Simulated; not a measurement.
**Angle-resolved view of the (001) face of CaGa2 (slab Ca3Ga4)**

Aim: the bands that angle-resolved photoemission would see on the (001) face of CaGa2 (slab Ca3Ga4), and the vacuum level.

Calculated with an electronic-structure code; DFT, PBEsol, plane-wave PAW, default files, scalar-relativistic.

### Step 1. The structure

Symmetry: P6/mmm, No. 191, hexagonal system. Conventional cell: a = 4.239 Å, b = 4.239 Å, c = 4.416 Å, α = 90.00°, β = 90.00°, γ = 120.00°. Nearest to Ga lie 3 Ga at 2.45 Å and 6 Ca at 3.30 Å. Nearest to Ca lie 12 Ga at 3.30 Å. Farther neighbours are not listed.

Coordinates:

```cif
data_structure
_symmetry_space_group_name_H-M 'P 1'
_symmetry_Int_Tables_number 1
_cell_length_a 4.2389
_cell_length_b 4.2389
_cell_length_c 4.4164
_cell_angle_alpha 90.000
_cell_angle_beta 90.000
_cell_angle_gamma 120.000
_cell_volume 68.72
loop_
_atom_site_label
_atom_site_type_symbol
_atom_site_fract_x
_atom_site_fract_y
_atom_site_fract_z
_atom_site_occupancy
Ga1 Ga 0.66667 0.33333 0.50000 1
Ga2 Ga 0.33333 0.66667 0.50000 1
Ca3 Ca 0.00000 0.00000 0.00000 1
```

### Step 2. The crystal that the slab is cut from

The crystal itself, as given and without relaxation, is the reference for what the surface changes.

File input.yaml:

```yaml
crystal:
  lattice:
    - [4.2388581123, 0.0, 0.0]
    - [-2.1194290561, 3.6709588083, 0.0]
    - [0.0, 0.0, 4.41640909]
  atoms:
    - { symbol: Ga, position: [0.6666666667, 0.3333333333, 0.5] }
    - { symbol: Ga, position: [0.3333333333, 0.6666666667, 0.5] }
    - { symbol: Ca, position: [0.0, 0.0, 0.0] }
kpoints:
  mp_grid: { grid: [6, 6, 6] }
scf:
  occupations: { method: fermi_dirac, width: 0.05 }
  n_extra_bands: 4
hamiltonian:
  xc: pbesol
  pseudopotentials: { kind: paw }
output:
  forces: true
  stress: true
```

Command:

```
$ dft run input.yaml --threads 4 --pin off --max-ram 8192MiB --backend cpu --events-out ev --progress --plain --runs-dir out
```

Numbers of over 12 decimals in the logs are rounded to 6 here.

Output:

```text
scf.n_extra_bands = 4 over 18 filled bands (N_el = 36.0): the run solves 22 bands
Engine: dft, aarch64-unknown-linux-gnu
Pseudopotentials: kind: paw
Pseudopotential: Ga, paw, valence charge 13, recommended cutoff 420 eV (normal), Ga.paw
Pseudopotential: Ca, paw, valence charge 10, recommended cutoff 420 eV (normal), Ca.paw
Functional definition: PBEsol
  exchange = pbesol_x
  correlation = pbesol_c
Crystal: 3 atoms, lattice volume = 68.722 Å³
Basis set: ecut = 420 eV, 1317 PW (Γ), exchange–correlation on 60×60×60 points (8 copies of the dense FFT grid, shifted against one another)
Bands: 22, of which v1, the nominal top of the filled ones, is band 18 counted from 1 (17 counted from 0)
Symmetry: 24 space group operations
Space group: P6/mmm (ITA 191), of the structure as read, at distance tolerance 4.1e-5 Å
k-points: 28 of 216
Non-local potential: Ga, projectors of the file, l = 0: 2, l = 1: 2, l = 2: 3, l = 3: 1
Non-local potential: Ca, projectors of the file, l = 0: 3, l = 1: 2, l = 2: 2
PAW form: soft (Blöchl's): semilocal exchange-correlation on the pseudo side does not see the compensation charge
PAW frozen core: Ga, regenerated for the run's functional, and the local potential with it (the file was generated under x = pbe(κ = 0.804, μ = 0.219515), c = pbe(β = 0.066725))
PAW frozen core: Ca, regenerated for the run's functional, and the local potential with it (the file was generated under x = pbe(κ = 0.804, μ = 0.219515), c = pbe(β = 0.066725))
PAW one-centre angular grid: Ga, 590 points (default); XC on 64 Gauss nodes
PAW one-centre angular grid: Ca, 110 points (default); XC on 64 Gauss nodes
Initial density: superposition of atomic densities (neutral atoms: chi_scale 0, normalization atom), corrected by the library's trained network
Initial wavefunctions: pseudopotential atomic-orbital guess
Functional: x = pbesol(κ = 0.804, μ = 0.123457), c = pbesol(β = 0.046)
SCF iter   1: F=—  HF=-9281.640378 eV  |F-HF|=—  |Δ(HF+E_count)|=         —  Δρ=4.20e-3  dr2=1.76e-2  ethr=1.77e-3  ⟨swp⟩=7.1  Hψ=3060  notcnv=0
preconditioner: auto → Kerker (q_TF=auto, 2.450 Å⁻¹)  [metal: Δε(μ)=0.061 eV  Ē_g=15.975 eV  σ=0.050 eV  W_gap=0.28  n_scr=20 (ndim 8)  ℏωp=26.1 eV  f_vac=0.000  D(μ)=1.36/eV (n_scr^D=8)]
SCF iter   2: F=—  HF=-9281.636606 eV  |F-HF|=—  |Δ(HF+E_count)|=   3.77e-3  Δρ=2.00e-3  dr2=6.35e-3  ethr=4.90e-5  ⟨swp⟩=2.6  Hψ=1179  notcnv=0
SCF iter   3: F=—  HF=-9281.634886 eV  |F-HF|=—  |Δ(HF+E_count)|=   1.72e-3  Δρ=9.02e-4  dr2=9.33e-4  ethr=1.76e-5  ⟨swp⟩=2.7  Hψ=1177  notcnv=0
SCF iter   4: F=—  HF=-9281.634511 eV  |F-HF|=—  |Δ(HF+E_count)|=   3.75e-4  Δρ=4.51e-4  dr2=2.34e-4  ethr=2.59e-6  ⟨swp⟩=2.0  Hψ=1001  notcnv=0
SCF iter   5: F=—  HF=-9281.634451 eV  |F-HF|=—  |Δ(HF+E_count)|=   5.99e-5  Δρ=1.32e-4  dr2=1.70e-5  ethr=6.49e-7  ⟨swp⟩=2.2  Hψ=975  notcnv=0
SCF iter   6: F=—  HF=-9281.634439 eV  |F-HF|=—  |Δ(HF+E_count)|=   1.14e-5  Δρ=3.52e-5  dr2=1.61e-6  ethr=4.73e-8  ⟨swp⟩=2.0  Hψ=1123  notcnv=0
SCF iter   7: F=—  HF=-9281.634439 eV  |F-HF|=—  |Δ(HF+E_count)|=   2.49e-7  Δρ=9.23e-6  dr2=1.23e-7  ethr=4.46e-9  ⟨swp⟩=2.0  Hψ=1077  notcnv=0
SCF iter   8: F=-9281.634439 eV  HF=-9281.634439 eV  |F-HF|=2.75e-9  |Δ(HF+E_count)|=   2.30e-8  Δρ=2.60e-6  dr2=7.82e-9  ethr=2.78e-10  ⟨swp⟩=4.0  Hψ=1963  notcnv=0
SCF 1 converged in 8 iterations: F = -9281.634439 eV  dr2 = 7.82e-9
  greatest PAW one-centre occupation: 0.995 electrons in one spin orbital (limit 2), on the Ca atom at site 2 (counted from 0), in its partial waves of l = 0
SCF converged after 8 iterations
Free energy (F): -9281.634439 eV
Harris-Foulkes:  -9281.634439 eV  (|F-HF|=2.75e-9)
Internal energy: -9281.620327 eV  (E = F + TS)
E sigma→0 (E₀):  -9281.627383 eV
Entropy (-TS):   -0.014113 eV (-4.704 meV/atom)
Fermi energy:    8.068470 eV
--- Per-component energies (eV) ---
  E_band       = -242.159139
  E_kinetic    = 509.660357
  E_local      = -4849.494330  (includes V_loc(G=0)·N_el)
  E_nonlocal   = 911.120534
  E_hartree    = 2176.106332
  E_xc         = -273.984671
  E_vxc        = -287.844602  (∫ρ·V_xc dr)
  E_paw        = -4730.142795  (= ΣΔE_a)
  E_vpaw       = -877.810523  (= ΣTr[D̂ρ^β])
  E_aug_tail   = -0.000239  (compensation charges beyond the density's cutoff)
  E_ewald      = -3026.730265
  E_core_change = 1.844750  (= ΣΔE_core)
  E_smearing   = -0.014113  (= −TS)
  E_closure    = -0.000000  (closes the sum)
  Σ components = -9281.634439   (vs F -9281.634439, Δ=0.00e0)
--- Forces (eV/Å), atoms counted from 1 ---
  atom   1  Ga    -0.00000000     0.00000000     0.00000000
  atom   2  Ga     0.00000000     0.00000000     0.00000000
  atom   3  Ca     0.00000000    -0.00000000     0.00000000
  max |Σ_I F_I| component: 1.85e-17 eV/Å
--- Stress (GPa, compression-positive) ---
       -0.642714      -0.000000       0.000000
       -0.000000      -0.642714       0.000000
        0.000000       0.000000      -2.049540
  P = ⅓ Tr σ = -1.1117 GPa (-11.117 kbar)
```

The job ended after 0.73 s (4 threads of Arm Neoverse V2, shared host; peak memory 0.36 GiB).

Numbers from this step:

```yaml
free_energy: -9281.6344 eV
energy_at_zero_smearing: -9281.6274 eV
smearing_term_ts: 0.01411 eV
fermi_energy: 8.068 eV
symmetry_operations: 24
pressure: -1.112 GPa
```

The run ends at a pressure of -1.11 GPa.

### Step 3. Relaxation

System of this step: Ca3Ga4. The cell holds 7 atoms: 3 Ca and 4 Ga. Its edges and angles: a = 4.239 Å, b = 4.239 Å, c = 21.833 Å, α = 90.0°, β = 90.0°, γ = 120.0°. It derives from CaGa2. How the cell was made: not stoichiometric; both faces alike. Regions: L1, 1 atom (1 Ca); L2, 2 atoms (2 Ga); L3, 1 atom (1 Ca); rest, 3 atoms (2 Ga and 1 Ca). Vacuum lies along c.

Levels and vacuum steps follow bond lengths, so the atoms are relaxed first. 1 atoms are held to stand for the bulk.

File input.yaml:

```yaml
crystal:
  lattice:
    - [4.2388581123, 0.0, 0.0]
    - [-2.1194290561, 3.6709588083, 0.0]
    - [0.0, 0.0, 21.83281818]
  atoms:
    - { symbol: Ca, position: [0.0, 0.0, 0.702283052] }
    - { symbol: Ga, position: [0.333333333, 0.666666667, 0.601141526] }
    - { symbol: Ga, position: [0.666666667, 0.333333333, 0.601141526] }
    - { symbol: Ca, position: [0.0, 0.0, 0.5] }
    - { symbol: Ga, position: [0.333333333, 0.666666667, 0.398858474] }
    - { symbol: Ga, position: [0.666666667, 0.333333333, 0.398858474] }
    - { symbol: Ca, position: [0.0, 0.0, 0.297716948] }
kpoints:
  mp_grid: { grid: [12, 12, 1] }
scf:
  occupations: { method: fermi_dirac, width: 0.05 }
  n_extra_bands: 8
hamiltonian:
  xc: pbesol
  pseudopotentials: { kind: paw }
output:
  forces: true
  write_potential: true
  volumetric_format: []
relax:
  f_tol: 0.03
  max_steps: 45
  constraints: [{ sites: [3] }]
```

Output:

```text
[...]
Crystal: 7 atoms, lattice volume = 339.733 Å³
Basis set: ecut = 420 eV, 6595 PW (Γ), exchange–correlation on 60×60×300 points (8 copies of the dense FFT grid, shifted against one another)
Bands: 49, of which v1, the nominal top of the filled ones, is band 41 counted from 1 (40 counted from 0)
Symmetry: 24 space group operations
[...]
k-points: 19 of 144
[...]
SCF iter   1: F=—  HF=-20356.188689 eV  |F-HF|=—  |Δ(HF+E_count)|=         —  Δρ=2.63e-3  dr2=1.94e-1  ethr=1.77e-3  ⟨swp⟩=13.7  Hψ=4522  notcnv=0
[...]
SCF iter   6: F=-20356.171072 eV  HF=-20356.171072 eV  |F-HF|=2.10e-7  |Δ(HF+E_count)|=   6.58e-6  Δρ=1.30e-5  dr2=9.52e-7  ethr=2.55e-8  ⟨swp⟩=11.7  Hψ=8550  notcnv=0
SCF 1 converged in 6 iterations: F = -20356.171072 eV  dr2 = 9.52e-7
[...]
relax step   1: F+E_penalty+E_count = -20356.17107215 eV  Δ(F+E_penalty+E_count) = +0.000e0 eV  max|allowed force component| = 6.392e-1 eV/Å  Δτ_max = 0.0000 Å  (6 SCF iters, dr2 threshold 2.25e-5 eV, accepted)
[...]
iter 1 solved again at ethr=6.64e-4 eV; its pass at ethr=3.10e-3 eV (dr2=5.44e-1 eV) is discarded
[...]
SCF iter   7: F=-20356.344154 eV  HF=-20356.344154 eV  |F-HF|=2.91e-7  |Δ(HF+E_count)|=   8.01e-7  Δρ=1.27e-5  dr2=4.35e-6  ethr=3.11e-8  ⟨swp⟩=11.5  Hψ=8479  notcnv=0
SCF 2 converged in 7 iterations: F = -20356.344154 eV  dr2 = 4.35e-6
relax step   2: F+E_penalty+E_count = -20356.34415382 eV  Δ(F+E_penalty+E_count) = -1.731e-1 eV  max|allowed force component| = 3.832e-1 eV/Å  Δτ_max = 0.1948 Å  (7 SCF iters, dr2 threshold 2.55e-5 eV, accepted)
[...]
SCF iter   7: F=-20356.417944 eV  HF=-20356.417940 eV  |F-HF|=3.98e-6  |Δ(HF+E_count)|=   2.21e-6  Δρ=1.43e-5  dr2=2.45e-6  ethr=1.12e-8  ⟨swp⟩=11.5  Hψ=8494  notcnv=0
SCF 3 converged in 7 iterations: F = -20356.417944 eV  dr2 = 2.45e-6
relax step   3: F+E_penalty+E_count = -20356.41794373 eV  Δ(F+E_penalty+E_count) = -7.379e-2 eV  max|allowed force component| = 3.008e-2 eV/Å  Δτ_max = 0.1940 Å  (7 SCF iters, dr2 threshold 9.18e-6 eV, accepted)
SCF iter   1: F=—  HF=-20356.425450 eV  |F-HF|=—  |Δ(HF+E_count)|=         —  Δρ=1.44e-3  dr2=7.93e-2  ethr=3.16e-4  ⟨swp⟩=4.4  Hψ=1828  notcnv=0  defer=6
[...]
SCF iter   8: F=-20356.419684 eV  HF=-20356.419684 eV  |F-HF|=2.97e-9  |Δ(HF+E_count)|=   8.50e-8  Δρ=1.60e-6  dr2=1.62e-8  ethr=1.22e-10  ⟨swp⟩=9.7  Hψ=6265  notcnv=0
SCF 4 converged in 8 iterations: F = -20356.419684 eV  dr2 = 1.62e-8
relax step   4: F+E_penalty+E_count = -20356.41968371 eV  Δ(F+E_penalty+E_count) = -1.740e-3 eV  max|allowed force component| = 2.147e-3 eV/Å  Δτ_max = 0.0323 Å  (8 SCF iters, accepted)
NSCF: frozen V_eff on 19 k-points
the band table was solved once a step of the walk had ended and its energy, with any forces and stress, was formed, with the checks that follow a solve (4386 applications of the Hamiltonian). They found nothing against the state; the energy, forces and stress were not computed again (output.eigenvalues in the input reference)
WARN: The output density's exchange-correlation potential varies sharply where the density is thin. Do not read a vacuum level from v_tot or v_xc, or from such a field of the output density. On a cell that repeats whose density bears no net charge and no dipole along the vacuum's axis use v_es (v_loc + v_h of the components); under efield.dipole_correction with no amplitude use v_es + v_field, which holds any externa [...]
SCF converged after 8 iterations
Free energy (F): -20356.419684 eV
[...]
Internal energy: -20356.376542 eV  (E = F + TS)
E sigma→0 (E₀):  -20356.398113 eV
Entropy (-TS):   -0.043141 eV (-6.163 meV/atom)
Fermi energy:    2.770505 eV
[...]
--- Forces (eV/Å), atoms counted from 1 ---
  atom   1  Ca     0.00000000    -0.00000000    -0.00159402
  atom   2  Ga    -0.00000000    -0.00000000     0.00214739
  atom   3  Ga    -0.00000000     0.00000000     0.00214739
  atom   4  Ca    -0.00000000     0.00000000     0.00000000
  atom   5  Ga    -0.00000000     0.00000000    -0.00214739
  atom   6  Ga     0.00000000     0.00000000    -0.00214739
  atom   7  Ca     0.00000000    -0.00000000     0.00159402
  max |Σ_I F_I| component: 5.55e-17 eV/Å
--- Band table (eV; the first three rows and the last of 19) ---
  k-point 0: bands = [... 37 lower, 2.3715, 2.3715, 2.7446, 2.7704, 2.7704, 3.6703, 3.8594, 4.2763, ... 4 higher]
  k-point 1: bands = [... 37 lower, 1.9080, 2.0875, 2.2464, 2.5297, 2.7808, 3.6568, 4.2191, 4.4196, ... 4 higher]
  k-point 2: bands = [... 37 lower, 0.6443, 1.9506, 2.0620, 2.2694, 2.8848, 3.5280, 3.9633, 4.2766, ... 4 higher]
  k-point 18: bands = [... 37 lower, -0.5581, 1.8066, 1.8066, 2.6158, 2.6158, 4.0327, 4.0327, 4.3631, ... 4 higher]
--- Relaxed structure (4 steps of the walk, 4 accepted, 0 SCFs on fresh bases) ---
  F+E_penalty+E_count = -20356.41968371 eV   max|allowed force component| = 2.147e-3 eV/Å
  atoms:
    - { symbol: Ca, position: [0, 0, 0.683479] }
    - { symbol: Ga, position: [0.333333, 0.666667, 0.595975] }
    - { symbol: Ga, position: [0.666667, 0.333333, 0.595975] }
    - { symbol: Ca, position: [0.0, 0.0, 0.500000] }
    - { symbol: Ga, position: [0.333333, 0.666667, 0.404025] }
    - { symbol: Ga, position: [0.666667, 0.333333, 0.404025] }
    - { symbol: Ca, position: [0, 0, 0.316521] }
```

It took 15 s on 4 threads; peak memory 0.84 GiB.

The steps of the relaxation:

```csv
step,energy less that of the first step (eV),largest force component (eV/Å)
1,0.0000,0.6392
2,-0.1731,0.3832
3,-0.2469,0.0301
4,-0.2486,0.0021
```

The run keeps the 24 symmetry operations that it works with, so distortions that break them were not tested.

The atoms that moved most (Å):

```csv
atom,dx,dy,dz,length
Ca1,0.000,0.000,-0.411,0.411
Ca7,0.000,0.000,0.411,0.411
Ga3,0.000,0.000,-0.113,0.113
Ga2,0.000,0.000,-0.113,0.113
Ga6,0.000,0.000,0.113,0.113
Ga5,0.000,0.000,0.113,0.113
```

Numbers from this step:

```
free energy               : -20356.4197 eV
energy at zero smearing   : -20356.3981 eV
smearing term TS          : 0.04314 eV
Fermi energy              : 2.771 eV
work function, upper face : 2.852 eV
work function, lower face : 2.852 eV
```

The relaxation ends 36 meV an atom lower, with a largest force component of 0.0021 eV/Å on the free atoms.

### Step 4. Layer-resolved bands, DOS and potential

This is the main run. States are solved along the surface zone's path and weighed by where they lie along the normal, since photoemission sees the top layers.

File input.yaml:

```yaml
crystal:
  lattice:
    - [4.2388581123, 0.0, 0.0]
    - [-2.1194290561, 3.6709588083, 0.0]
    - [0.0, 0.0, 21.83281818]
  atoms:
    - { symbol: Ca, position: [0.0, 0.0, 0.6834791972] }
    - { symbol: Ga, position: [0.3333333333, 0.6666666667, 0.595974788] }
    - { symbol: Ga, position: [0.6666666667, 0.3333333333, 0.595974788] }
    - { symbol: Ca, position: [0.0, 0.0, 0.5] }
    - { symbol: Ga, position: [0.3333333333, 0.6666666667, 0.404025212] }
    - { symbol: Ga, position: [0.6666666667, 0.3333333333, 0.404025212] }
    - { symbol: Ca, position: [0.0, 0.0, 0.3165208028] }
kpoints:
  mp_grid: { grid: [12, 12, 1] }
scf:
  occupations: { method: fermi_dirac, width: 0.05 }
  n_extra_bands: 11
hamiltonian:
  xc: pbesol
  pseudopotentials: { kind: paw }
output:
  forces: true
  write_potential: true
  volumetric_format: []
  efg: { contact_densities: true }
  dos:
    projected: true
    de: 0.05
    e_range: [-30, 12]
    method: { smearing: { sigma: 0.15, scheme: gaussian } }
  eigenstates:
    kpoints:
      - [0.33333333, 0.33333333, 0.0]
      - [0.31666667, 0.31666667, 0.0]
      - [0.3, 0.3, 0.0]
      - [0.28333333, 0.28333333, 0.0]
      - [0.26666667, 0.26666667, 0.0]
      - [0.25, 0.25, 0.0]
      # [... 40 more points ...]
      - [0.36666667, 0.26666667, 0.0]
      - [0.35, 0.3, 0.0]
    e_range: [-8.0, 4.0]
    unfold:
      supercell_matrix: [[1, 0, 0], [0, 1, 0], [0, 0, 1]]
      layers:
        axis: 3
        edges: [0.133311, 0.428019, 0.428119, 0.571881, 0.571981, 0.866689]
```

Output:

```text
[...]
Crystal: 7 atoms, lattice volume = 339.733 Å³
Basis set: ecut = 420 eV, 6595 PW (Γ), exchange–correlation on 60×60×300 points (8 copies of the dense FFT grid, shifted against one another)
Bands: 52, of which v1, the nominal top of the filled ones, is band 41 counted from 1 (40 counted from 0)
Symmetry: 24 space group operations
[...]
k-points: 19 of 144
[...]
SCF iter   1: F=—  HF=-20356.455196 eV  |F-HF|=—  |Δ(HF+E_count)|=         —  Δρ=2.95e-3  dr2=4.25e-1  ethr=1.77e-3  ⟨swp⟩=12.8  Hψ=4984  notcnv=0  defer=16
[...]
SCF iter   8: F=-20356.419684 eV  HF=-20356.419684 eV  |F-HF|=5.17e-10  |Δ(HF+E_count)|=   2.16e-7  Δρ=1.34e-6  dr2=2.24e-8  ethr=1.22e-10  ⟨swp⟩=20.6  Hψ=7530  notcnv=0
SCF 1 converged in 8 iterations: F = -20356.419684 eV  dr2 = 2.24e-8
[...]
SCF converged after 8 iterations
Free energy (F): -20356.419684 eV
[...]
Internal energy: -20356.376542 eV  (E = F + TS)
E sigma→0 (E₀):  -20356.398113 eV
Entropy (-TS):   -0.043141 eV (-6.163 meV/atom)
Fermi energy:    2.770494 eV
[...]
--- Forces (eV/Å), atoms counted from 1 ---
  atom   1  Ca    -0.00000000     0.00000000    -0.00159558
  atom   2  Ga     0.00000000    -0.00000000     0.00219098
  atom   3  Ga    -0.00000000     0.00000000     0.00219098
  atom   4  Ca     0.00000000     0.00000000     0.00000000
  atom   5  Ga     0.00000000    -0.00000000    -0.00219098
  atom   6  Ga    -0.00000000     0.00000000    -0.00219098
  atom   7  Ca    -0.00000000     0.00000000     0.00159558
  max |Σ_I F_I| component: 7.40e-17 eV/Å
--- PAW observables at the nuclei: V_zz in 10²¹ V/m², potentials from the cell's mean, atoms counted from 1 ---
  atom   1  Ca V_zz =    +2.929378   η = 0.0000   by run symmetry: allowed
            electrostatic potential = -2207.578172 V   contact ρ = 41140.784727 e/Å³
  atom   2  Ga V_zz =    +4.431596   η = 0.0000   by run symmetry: allowed
            electrostatic potential = -4124.713517 V   contact ρ = 187054.527910 e/Å³
  atom   3  Ga V_zz =    +4.431596   η = 0.0000   by run symmetry: allowed
            electrostatic potential = -4124.713517 V   contact ρ = 187054.527910 e/Å³
  atom   4  Ca V_zz =    +0.596507   η = 0.0000   by run symmetry: allowed
            electrostatic potential = -2208.555010 V   contact ρ = 41138.887858 e/Å³
  atom   5  Ga V_zz =    +4.431596   η = 0.0000   by run symmetry: allowed
            electrostatic potential = -4124.713517 V   contact ρ = 187054.527910 e/Å³
  atom   6  Ga V_zz =    +4.431596   η = 0.0000   by run symmetry: allowed
            electrostatic potential = -4124.713517 V   contact ρ = 187054.527910 e/Å³
  atom   7  Ca V_zz =    +2.929378   η = 0.0000   by run symmetry: allowed
            electrostatic potential = -2207.578172 V   contact ρ = 41140.784727 e/Å³
--- Band table (eV; the first three rows and the last of 19) ---
  k-point 0: bands = [... 37 lower, 2.3715, 2.3715, 2.7446, 2.7704, 2.7704, 3.6703, 3.8594, 4.2763, ... 7 higher]
  k-point 1: bands = [... 37 lower, 1.9080, 2.0875, 2.2464, 2.5297, 2.7808, 3.6568, 4.2191, 4.4196, ... 7 higher]
  k-point 2: bands = [... 37 lower, 0.6443, 1.9506, 2.0620, 2.2694, 2.8848, 3.5280, 3.9633, 4.2766, ... 7 higher]
  k-point 18: bands = [... 37 lower, -0.5581, 1.8066, 1.8066, 2.6158, 2.6158, 4.0327, 4.0327, 4.3630, ... 7 higher]
```

Wall time 13 s (4 threads); peak memory 1 GiB.

Numbers from this step:

```yaml
fermi_energy: 2.770 eV
zero_of_energy: Fermi level
share_of_occupied_states_in_no_projected_shell: 0.0114 of the occupied states in the window
dos_at_the_fermi_level: 4.855 states/eV/cell
```

A(k,E), total over k along the path and E. Zero: Fermi level.

Values in eV⁻¹, 12 rows by 16 columns, each cell a mean:
```
2.7 3.0 3.3 2.8 4.4 6.4 6.3 6.6 4.7 2.7 2.3 1.7 1.4 2.0 3.0 2.7
2.6 2.6 2.2 2.8 2.7 1.8 2.8 2.3 2.5 2.5 1.1 2.1 3.2 3.1 3.2 2.6
1.5 1.5 2.6 2.5 1.5 1.6 3.1 2.2 1.5 2.6 4.5 3.2 2.2 1.9 1.3 1.6
2.3 2.0 0.5 0.4 1.9 3.7 3.7 3.9 3.2 1.7 0.5 1.7 2.4 2.3 2.3 2.4
0.9 1.1 1.1 1.7 1.6 1.5 0.3 0.9 1.1 1.6 3.1 3.0 3.1 1.6 1.2 0.8
0.1 0.4 2.5 2.0 2.3 1.3 0.7 0.9 2.3 1.3 1.0 1.1 0.6 1.9 0.5 0.1
1.2 1.9 0.9 1.6 1.9 0.5 0.6 0.5 0.9 2.3 0.5 0.1 0.1 0.2 1.8 1.2
1.1 0.3 0.4 1.5 0.3 1.0 1.0 1.0 0.6 0.9 0.9 0.1 0.1 0.1 0.2 1.0
0.1 0.3 1.7 0.2 0.1 0.1 0.1 0.1 0.1 0.1 1.3 0.6 0.1 0.1 0.1 0.1
0.4 1.9 0.3 0.0 0.0 0.0 0.0 0.0 0.0 0.0 0.1 1.5 1.3 1.2 1.0 0.3
3.4 0.4 0.1 0.0 0.0 0.0 0.0 0.0 0.0 0.0 0.0 0.2 1.1 1.2 1.6 3.7
0.7 1.9 0.3 0.0 0.0 0.0 0.0 0.0 0.0 0.0 0.0 0.9 2.0 2.1 1.9 0.6
```
Columns: k along the path (Å⁻¹) from 0 to 2.34; rows upwards: E (eV) from -7.7 to 2.24.

(Part 1 of 3 ends here.)

[Logs are printed without paths, hosts, clocks, repeated set-up lines and the standing remarks that a program may print on its own settings, such as how far it seeks lower states.]

[Hosts, paths, dates, database ids (printed as entryN), source tags and the programs' standing remarks are cut or masked in the printed files.]

[Maps of the electrostatic potential energy from the program leave out the sawtooth potential of an applied field or a dipole correction, so their vacuum need not be flat; work functions include it.]
